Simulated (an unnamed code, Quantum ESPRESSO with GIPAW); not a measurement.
# Does the H···O distance set the 2H C_Q?

All values are calculated: GIPAW with PBEsol, plane-wave PAW files from pslibrary 1.0.0 recipes, without spin-orbit coupling (Quantum ESPRESSO with GIPAW, a patched development version); field gradients by the unnamed code, PAW set soft_2.

Some cells are computed entries of the Materials Project and may be hypothetical forms.

The usual account: The acceptor's charge opposes the gradient from the covalent bond, and the bond itself lengthens, so C_Q falls as the hydrogen bond shortens. The table holds 18 sites of 11 crystals, from the Crystallography Open Database or the Materials Project.

```tsv
crystal	space group	surroundings	H···O distance (Å)	2H C_Q (kHz)
CsH2PO4	P2_1/m	bound to O, H bond to O at 1.46 Å	1.462	139
H2SeO3	P2_12_12_1	bound to O, H bond to O at 1.49 Å	1.490	125
CH2O2	Pna2_1	bound to O, H bond to O at 1.57 Å	1.567	173
CHO2	P2_1/c	bound to O, H bond to O at 1.59 Å	1.588	135
SrH4O3	P2_1	bound to O, H bond to O at 1.59 Å	1.594	154
LiH3O2	C2/m	bound to O, H bond to O at 1.61 Å	1.612	149
H2SeO3	P2_12_12_1	bound to O, H bond to O at 1.63 Å	1.630	174
Zn(OH)2	P2_12_12_1	bound to O, H bond to O at 1.72 Å	1.722	189
CH3O3	P2_1/c	bound to O, H bond to O at 1.74 Å	1.742	199
Zn(OH)2	P2_12_12_1	bound to O, H bond to O at 1.76 Å	1.758	196
CaSO4·2H2O	C2/c	bound to O, H bond to O at 1.78 Å	1.778	226
CH3O3	P2_1/c	bound to O, H bond to O at 1.86 Å	1.859	222
CaSO4·2H2O	C2/c	bound to O, H bond to O at 1.86 Å	1.863	243
Al(OH)3	P1	bound to O, H bond to O at 1.89 Å	1.893	243
Al(OH)3	P1	bound to O, H bond to O at 2.18 Å	2.180	260
Al(OH)3	P1	bound to O, H bond to O at 2.26 Å	2.259	260
NaOH	Pbcm	bound to O, H bond to O at 2.39 Å	2.386	277
SrH4O3	P2_1	bound to O, H bond to O at 2.40 Å	2.399	285
```

**Question.** How well does a straight line hold, and what does it predict for these two sites?

```tsv
crystal	space group	surroundings	H···O distance (Å)
LiH3O2	C2/m	bound to O, H bond to O at 2.22 Å	2.222
SrH4O3	P2_1	bound to O, H bond to O at 2.33 Å	2.331
```

Least squares gives y = -92.1 + 162 x, with r = 0.93 and a scatter of 18 kHz r.m.s. over a range of 160. The sign is the one that the account expects, and the rule is tight on these points. Farthest from the line is CaSO4·2H2O (bound to O, H bond to O at 1.86 Å), by +34.

```tsv
crystal	from the line	calculated	miss
LiH3O2, C2/m, x = 2.222	268	277	+9
SrH4O3, P2_1, x = 2.331	285	288	+3
```

Both lie within twice the scatter. The plain mean of the fitted values, 203, would have missed by -74 and -86, so the line did better. These are static structures at 0 K.

Measured cost of this study's runs, whether or not they are used above (PBEsol), on shared hosts:

| program | run | formula | atoms | k-mesh | cutoff | hardware | runs | wall time |
| --- | --- | --- | --- | --- | --- | --- | --- | --- |
| unnamed code | SCF and fields at the nuclei | various | 12 to 28 | 2×5×3 to 5×4×5 | 420 eV | 4 threads of Arm Neoverse V2 | 7 | 1.2 to 6.4 s each |
| unnamed code | SCF and fields at the nuclei | ZnH2O2; CaH4SO6; H2SeO3 | 20 to 24 | 4×3×2 to 5×5×3 | 420 eV | 4 threads of Arm Neoverse V1 | 3 | 6.1 to 8.6 s each |
| unnamed code | SCF and fields at the nuclei | CsPH2O4 | 16 | 4×3×3 | 420 eV | 8 threads of Arm Neoverse V1 | 1 | 1.5 s |

Each time is that of one step. Some steps read the files of earlier runs, which need not all be listed here.

[Logs are printed without paths, hosts, clocks, repeated set-up lines and the standing remarks that a program may print on its own settings, such as how far it seeks lower states.]

[Hosts, paths, dates, database ids (printed as entryN), source tags and the programs' standing remarks are cut or masked in the printed files.]

[This study's Quantum ESPRESSO runs used a patched development version (8.0dev).]
